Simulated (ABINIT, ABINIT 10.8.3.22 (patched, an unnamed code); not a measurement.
## RbCl (Pm-3m): G0W0 with ABINIT, start to end

Aim: the G0W0 gap of RbCl (Pm-3m) on LDA, step by step.

Program: ABINIT 10.8.3.22 (patched build). Level of theory: LDA and many-body steps on it, plane waves. Results are calculated unless marked as measured.

### 1. The starting structure

Symmetry: Pm-3m, No. 221, cubic system. Conventional cell: a = 3.936 Å, b = 3.936 Å, c = 3.936 Å, α = 90.00°, β = 90.00°, γ = 90.00°. Rb has 8 Cl at 3.41 Å nearest. Cl has 8 Rb at 3.41 Å nearest. Farther neighbours and most contacts between anions are not listed.

The cell and positions are those that the Materials Project relaxed with its own functionals (PBE, PBE+U or r2SCAN), kept fixed. This is not the form that RbCl usually takes at ambient conditions.

### 2. Ground state

This step: ABINIT 10.8.3.22 (patched build); DFT, LDA, plane waves, norm-conserving pseudopotentials.

The ground-state density comes first.

Contents of run.abi:

```
acell 3*1.0 Angstrom
rprim 
  3.935970510000 0.000000000000 0.000000000000
  0.000000000000 3.935970510000 0.000000000000
  0.000000000000 0.000000000000 3.935970510000
ntypat 2
znucl 37 17
natom 2
typat 1 2
xred 
  0.000000000000 0.000000000000 0.000000000000
  0.500000000000 0.500000000000 0.500000000000
pp_dirpath "pseudos"
pseudos "Rb.upf, Cl.upf"
ecut 24
ngkpt 6 6 6
nshiftk 1
shiftk 0 0 0
kptopt 1
chksymbreak 0
nband 13
occopt 1
tolvrs 1e-10
nstep 60
prtwf 0
optforces 0
optstress 0
indata_prefix "in"
outdata_prefix "out"
tmpdata_prefix "tmp"
```

Launch:

```bash
$ abinit run.abi > log
```

Numbers of over 12 decimals in the logs are rounded to 6 here.

The log of the run:

```text
.Version 10.8.3.22 of ABINIT. v10.8.2 released Aug 2026.

 Symmetries : space group Pm -3 m (#221); Bravais cP (primitive cubic)
================================================================================
 Values of the parameters that define the memory need of the present run
     intxc =       0    ionmov =       0      iscf =       7    lmnmax =       6
     lnmax =       6     mgfft =      36  mpssoang =       3    mqgrid =    3001
     natom =       2  nloc_mem =       1    nspden =       1   nspinor =       1
    nsppol =       1      nsym =      48    n1xccc =    2501    ntypat =       2
    occopt =       1   xclevel =       1
-    mband =          13        mffmem =           1         mkmem =          20
       mpw =        2332          nfft =       46656          nkpt =          20
================================================================================
  Rough estimation (10% accuracy) of disk space for files :
================================================================================

--------------------------------------------------------------------------------
------------- Echo of variables that govern the present computation ------------
--------------------------------------------------------------------------------
 -outvars: echo values of preprocessed input variables --------
            acell      1.8897261259E+00  1.8897261259E+00  1.8897261259E+00 Bohr

      chksymbreak           0
             ecut      2.40000000E+01 Hartree
-          fftalg         112

              ixc       -1012
              kpt      0.00000000E+00  0.00000000E+00  0.00000000E+00
                       1.66666667E-01  0.00000000E+00  0.00000000E+00
                       3.33333333E-01  0.00000000E+00  0.00000000E+00
                       5.00000000E-01  0.00000000E+00  0.00000000E+00
                       1.66666667E-01  1.66666667E-01  0.00000000E+00
                       3.33333333E-01  1.66666667E-01  0.00000000E+00
                       5.00000000E-01  1.66666667E-01  0.00000000E+00
                       3.33333333E-01  3.33333333E-01  0.00000000E+00
                       5.00000000E-01  3.33333333E-01  0.00000000E+00
   [... 9 further rows ...]
                       5.00000000E-01  5.00000000E-01  3.33333333E-01
                       5.00000000E-01  5.00000000E-01  5.00000000E-01
         kptrlatt        6    0    0      0    6    0      0    0    6
          kptrlen      4.46274378E+01
P           mkmem          20
            natom           2
            nband          13
            ngfft          36      36      36
             nkpt          20
            nstep          60
             nsym          48
           ntypat           2
              occ      2.000000  2.000000  2.000000  2.000000  2.000000  2.000000
                       2.000000  2.000000  0.000000  0.000000  0.000000  0.000000
                       0.000000
        optforces           0
        optstress           0
            prtwf           0
            rprim      3.9359705100E+00  0.0000000000E+00  0.0000000000E+00
[...]
spgroup         221

           tolvrs      1.00000000E-10

             xred      0.0000000000E+00  0.0000000000E+00  0.0000000000E+00
[...]
znucl       37.00000   17.00000

================================================================================

 chkinp: Checking input parameters for consistency.

================================================================================
== DATASET  1 ==================================================================
-   mpi_nproc: 1, omp_nthreads: -1 (-1 if OMP is not activated)

--- !DatasetInfo
iteration_state: {dtset: 1, }
dimensions: {natom: 2, nkpt: 20, mband: 13, nsppol: 1, nspinor: 1, nspden: 1, mpw: 2332, }
cutoff_energies: {ecut:  24.0, pawecutdg:  -1.0, }
electrons: {nelect:   1.60000000E+01, charge:   0.00000000E+00, occopt:   1.00000000E+00, tsmear:   1.00000000E-02, }

 Real(R)+Recip(G) space primitive vectors, cartesian coordinates (Bohr,Bohr^-1):
 R(1)=  7.4379063  0.0000000  0.0000000  G(1)=  0.1344464  0.0000000  0.0000000
 R(2)=  0.0000000  7.4379063  0.0000000  G(2)=  0.0000000  0.1344464  0.0000000
 R(3)=  0.0000000  0.0000000  7.4379063  G(3)=  0.0000000  0.0000000  0.1344464
 Unit cell volume ucvol=  4.1148320E+02 bohr^3
 Angles (23,13,12)=  9.00000000E+01  9.00000000E+01  9.00000000E+01 degrees

 getcut: wavevector=  0.0000  0.0000  0.0000  ngfft=  36  36  36
         ecut(hartree)=     24.000   => boxcut(ratio)=   2.19473

--- Pseudopotential description ------------------------------------------------
- Rb Generated using ONCVPSP code by D. R. Hamann
- 37.00000   9.00000  180309                  znucl, zion, pspdat
12 -1012 2 -1 2226                            pspcod,pspxc,lmax,lloc,mmax
     nproj     2     2     2
  pspatm : epsatm=   34.43095479
         --- l  ekb(1:nproj) -->
[...]
pspatm: atomic psp has been read  and splines computed

- Cl Generated using ONCVPSP code by D. R. Hamann
- 17.00000   7.00000  180309                  znucl, zion, pspdat
12 -1012 2 -1 1016                            pspcod,pspxc,lmax,lloc,mmax
     nproj     2     2     2
  pspatm : epsatm=    8.88507506
         --- l  ekb(1:nproj) -->
[...]
2   -2.920207   -0.831515
 pspatm: atomic psp has been read  and splines computed

   6.93056478E+02                                ecore*ucvol(ha*bohr**3)
--------------------------------------------------------------------------------

_setup2: Arith. and geom. avg. npw (full set) are    2312.403    2312.382

================================================================================

--- !BeginCycle
iteration_state: {dtset: 1, }
solver: {iscf: 7, nstep: 60, nline: 4, wfoptalg: 0, }
tolerances: {tolvrs: 1.00E-10, }

     iter   Etot(hartree)      deltaE(h)  residm     vres2
 ETOT  1  -43.625752825102    -4.363E+01 1.172E-01 8.524E+01
 ETOT  2  -43.648843154460    -2.309E-02 9.698E-03 3.529E+00
 ETOT  3  -43.650099599758    -1.256E-03 1.464E-03 1.112E+00
 ETOT  4  -43.650245950375    -1.464E-04 7.087E-04 5.461E-03
 ETOT  5  -43.650246330031    -3.797E-07 1.046E-03 3.941E-05
 ETOT  6  -43.650246334747    -4.716E-09 1.399E-03 1.626E-06
 ETOT  7  -43.650246334885    -1.380E-10 5.998E-04 4.542E-08
 ETOT  8  -43.650246334891    -5.230E-12 3.655E-04 6.914E-10
 ETOT  9  -43.650246334890     5.969E-13 3.672E-04 5.337E-12

 At SCF step    9       vres2   =  5.34E-12 < tolvrs=  1.00E-10 =>converged.

--- !ResultsGS
iteration_state: {dtset: 1, }
comment   : Summary of ground state results
lattice_vectors:
- [  7.4379063,   0.0000000,   0.0000000, ]
- [  0.0000000,   7.4379063,   0.0000000, ]
- [  0.0000000,   0.0000000,   7.4379063, ]
lattice_lengths: [   7.43791,    7.43791,    7.43791, ]
lattice_angles: [ 90.000,  90.000,  90.000, ] # degrees, (23, 13, 12)
lattice_volume:   4.1148320E+02
convergence: {deltae:  5.969E-13, res2:  5.337E-12, residm:  3.672E-04, diffor:  0.000E+00, }
etotal    :  -4.36502463E+01
entropy   :   0.00000000E+00
fermie    :  -1.69342842E-02
cartesian_stress_tensor: null
pressure_GPa: null
xred      :
- [  0.0000E+00,   0.0000E+00,   0.0000E+00, Rb]
- [  5.0000E-01,   5.0000E-01,   5.0000E-01, Cl]
cartesian_forces: null
force_length_stats: {min: null, max: null, mean: null, }

 Integrated electronic density in atomic spheres:
 ------------------------------------------------
 Atom  Sphere_radius  Integrated_density
    1        2.00000          5.99947195
    2        2.00000          5.03206509
================================================================================

 ----iterations are completed or convergence reached----

 Mean square residual over all n,k,spin=   44.570E-07; max=  36.724E-05
 reduced coordinates (array xred) for    2 atoms
       0.000000000000      0.000000000000      0.000000000000
       0.500000000000      0.500000000000      0.500000000000
 rms dE/dt=  0.0000E+00; max dE/dt=  0.0000E+00; dE/dt below (all hartree)
    1       0.000000000000      0.000000000000      0.000000000000
    2       0.000000000000      0.000000000000      0.000000000000

 cartesian coordinates (angstrom) at end:
    1      0.000000     0.000000     0.000000
    2      1.967985     1.967985     1.967985
 length scales=  1.889726125908  1.889726125908  1.889726125908 bohr
              =  1.000000000000  1.000000000000  1.000000000000 angstroms
 prteigrs : about to open file out_EIG
 Fermi (or HOMO) energy (hartree) =  -0.01693   Average Vxc (hartree)=  -0.32565
 Eigenvalues (hartree) for nkpt=  20  k points:
 kpt#   1, nband= 13, wtk=  0.00463, kpt=  0.0000  0.0000  0.0000 (reduced coord)
  -0.91673   -0.46998   -0.32537   -0.32537   -0.32537   -0.02048   -0.02048   -0.02048
   0.14930    0.20090    0.20090    0.38104    0.38104
 prteigrs : prtvol=0 or 1, do not print more k-points.

--- !EnergyTerms
iteration_state     : {dtset: 1, }
comment             : Components of total free energy in Hartree
kinetic             :  1.28411824148638E+01
hartree             :  6.45003414987536E+00
xc                  : -1.15142136546792E+01
Ewald energy        : -3.15876931880522E+01
psp_core            :  1.68428863202550E+00
local_psp           : -2.25858502844461E+01
non_local_psp       :  1.06200559552296E+00
total_energy        : -4.36502463348900E+01
total_energy_eV     : -1.18778371275091E+03
band_energy         : -4.99785927307081E+00

== END DATASET(S) ==============================================================
================================================================================

 -outvars: echo values of variables after computation  --------
           etotal     -4.3650246335E+01
            nband          13
             nkpt          20
          spgroup         221
 [... the other variables as echoed above ...]

 Calculation completed.
```

Elapsed: 16 s, on 1 MPI rank of Arm Neoverse V1, shared host; peak memory 0.06 GiB.

This step gave:

| Quantity | Value |
| --- | --- |
| total energy | -1187.7837 eV |
| gap | 4.523 eV |
| k of the valence top | 0.5, 0.5, 0 |
| k of the conduction bottom | 0, 0, 0 |
| least direct gap | 4.620 eV |

The gap is indirect, with the least direct gap 0.10 eV higher.

(Continued in part 2 of 3.)

[Paths, hosts, dates, memory and timing lines, banners, echoed tables and standing remarks are left out of the program output.]

[Logs are printed without paths, hosts, clocks, repeated set-up lines and the standing remarks that a program may print on its own settings, such as how far it seeks lower states.]

[Runs of the session that timed out or met a known fault of the program may be left out.]

[Hosts, paths, dates, database ids (printed as entryN), source tags and the programs' standing remarks are cut or masked in the printed files.]

[G0W0 gaps are taken among the corrected bands and points alone; a level outside them can change the order at an edge.]

[Where the unnamed code stands beside ABINIT at settings called matched, ABINIT's density can come from a denser mesh and the files from another edition; pairs whose starting gaps differed by over 0.03 eV were left out, so agreement reads better than it is.]
